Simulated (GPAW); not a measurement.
Planning a run of GPAW 26.7.0 on CsBr (Pm-3m). The input:

```python
import json
import numpy as np
from gpaw.mpi import world
from gpaw.response.g0w0 import G0W0

gw = G0W0('full.gpw',
    filename='gw',
    kpts=[0],
    bands=(6, 10),
    ecut=80,
    nbands=127,
    integrate_gamma='WS',
    ppa=True)
gw.calculate()
res = {mode: {k: v for k, v in r.items() if k != 'sigma_eskwn'}
       for mode, r in gw.all_results.items()}

if world.rank == 0:
    with open('result.json', 'w') as f:
        json.dump(res, f, default=lambda x: x.tolist())
```

The database entry behind the starting cell differs from later determinations by our own check (0.1 to 0.3 % short, probably kX units), so it need not match the best structure at ambient conditions.

```sh
mpirun -n 4 gpaw python run.py
```

The stored states that it reads are on a 4×4×4 mesh. It takes space group Pm-3m (No. 221, cubic). Conventional cell: a = 4.286 Å, b = 4.286 Å, c = 4.286 Å, α = 90.00°, β = 90.00°, γ = 90.00°. Nearest to Cs lie 8 Br at 3.71 Å. Nearest to Br lie 8 Cs at 3.71 Å. Farther neighbours and most contacts between anions are not listed.

How long will it take on 4 MPI ranks of Arm Neoverse V2, shared host, and how much memory?

It took 20 s; on shared hardware allow 10 s to 41 s. Peak host memory was 1.1 GiB.

The screening grows as filled bands × empty bands × pairs of k points, times the square of the screening basis for the matrix.

[Paths, hosts, dates, memory and timing lines, banners, echoed tables and standing remarks are left out of the program output.]

[Logs are printed without paths, hosts, clocks, repeated set-up lines and the standing remarks that a program may print on its own settings, such as how far it seeks lower states.]

[Runs of the session that timed out or met a known fault of the program may be left out.]

[Hosts, paths, dates, database ids (printed as entryN), source tags and the programs' standing remarks are cut or masked in the printed files.]
